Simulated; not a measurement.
The Im ε against photon energy computed for FeS2 (Marcasite), space group Pnnm.

Computed with an electronic-structure code: DFT, PBE, plane-wave PAW, default files, scalar-relativistic, independent-particle optical response without local fields. Settings: response mesh 8×6×10, line width 0.1 eV, scissors 0.4 eV, cutoff 420 eV, fixed occupations. This run has no spin polarisation, although Fe can carry a moment. Excitons and phonon-assisted transitions are missing, and so are local fields.

The database entry behind the starting cell differs from later determinations by our own check (an axis about 0.6 % short against later determinations), so it need not match the best structure at ambient conditions.

The Im ε has structure finer than the step of the table below, so its rows give means over 0.25 eV, whole bins alone (the curve runs from 0 to 14 eV). Peaks (eV: height): E ∥ x 1.750: 17.0, 3.050: 29.1; E ∥ y 3.050: 34.6, 9.650: 8.44; E ∥ z 2.750: 25.1, 3.450: 21.4, 4.400: 19.3, 10.150: 7.87.

The Im ε by photon energy; means over each step:

```csv
photon energy (eV),E ∥ x,E ∥ y,E ∥ z
1.00,0,0,0
1.25,0.0273,0.00501,0.00869
1.50,5.56,1.78,2.86
1.75,16.1,6.30,9.77
2.00,12.1,7.24,8.62
2.25,16.5,13.1,11.1
2.50,17.1,24.0,20.2
2.75,24.6,29.0,24.4
3.00,28.2,33.7,19.7
3.25,26.6,30.3,19.8
3.50,23.3,22.9,20.2
3.75,17.8,17.5,17.6
4.00,16.2,15.7,14.1
4.25,17.8,15.8,16.7
4.50,14.1,13.5,17.9
4.75,12.6,12.1,11.6
5.00,11.8,11.4,7.42
5.25,9.96,11.0,6.92
5.50,11.7,11.2,7.32
5.75,12.5,10.0,6.98
6.00,10.4,9.04,7.53
6.25,9.17,7.90,6.94
6.50,8.51,7.16,6.27
6.75,8.47,6.41,5.75
7.00,8.39,5.90,5.36
7.25,7.47,5.28,4.83
7.50,6.36,4.53,4.44
7.75,5.99,4.44,4.82
8.00,5.72,4.55,5.88
8.25,5.83,4.23,5.79
8.50,5.78,4.36,4.83
8.75,6.21,4.42,4.55
9.00,5.94,4.57,3.81
9.25,5.76,5.92,3.67
9.50,5.35,7.82,4.12
9.75,5.66,8.02,4.90
10.00,5.96,6.72,6.67
10.25,5.44,6.73,7.78
10.50,5.07,7.78,7.70
10.75,4.72,7.57,7.05
11.00,4.62,6.35,6.64
11.25,4.57,5.65,5.89
11.50,4.67,4.81,5.33
11.75,4.58,4.21,4.79
12.00,3.76,3.55,4.61
12.25,3.35,3.01,4.87
12.50,3.01,2.72,4.82
12.75,2.76,2.58,4.47
13.00,2.52,2.68,4.01
13.25,2.45,2.85,3.75
13.50,2.48,2.75,3.65
13.75,2.39,2.59,3.53
```

Read off the main features.

The most distinct maxima of the Im ε (E ∥ x) lie at 1.75 and 3.05 eV, the highest at 3.05 eV. It passes 3 % of its top at 1.45 eV. Light drives vertical transitions, so the absorption sets in only above the least direct gap, 1.57 eV, apart from the broadening.

Cost of the run (SCF and optical response, PBE, FeS2, 6 atoms, k-mesh 6×5×7, cutoff 420 eV, dense mesh 8×6×10): 2.6 min of wall time on 4 threads of AMD EPYC (Zen 3), shared host.

[Logs are printed without paths, hosts, clocks, repeated set-up lines and the standing remarks that a program may print on its own settings, such as how far it seeks lower states.]

[Hosts, paths, dates, database ids (printed as entryN), source tags and the programs' standing remarks are cut or masked in the printed files.]
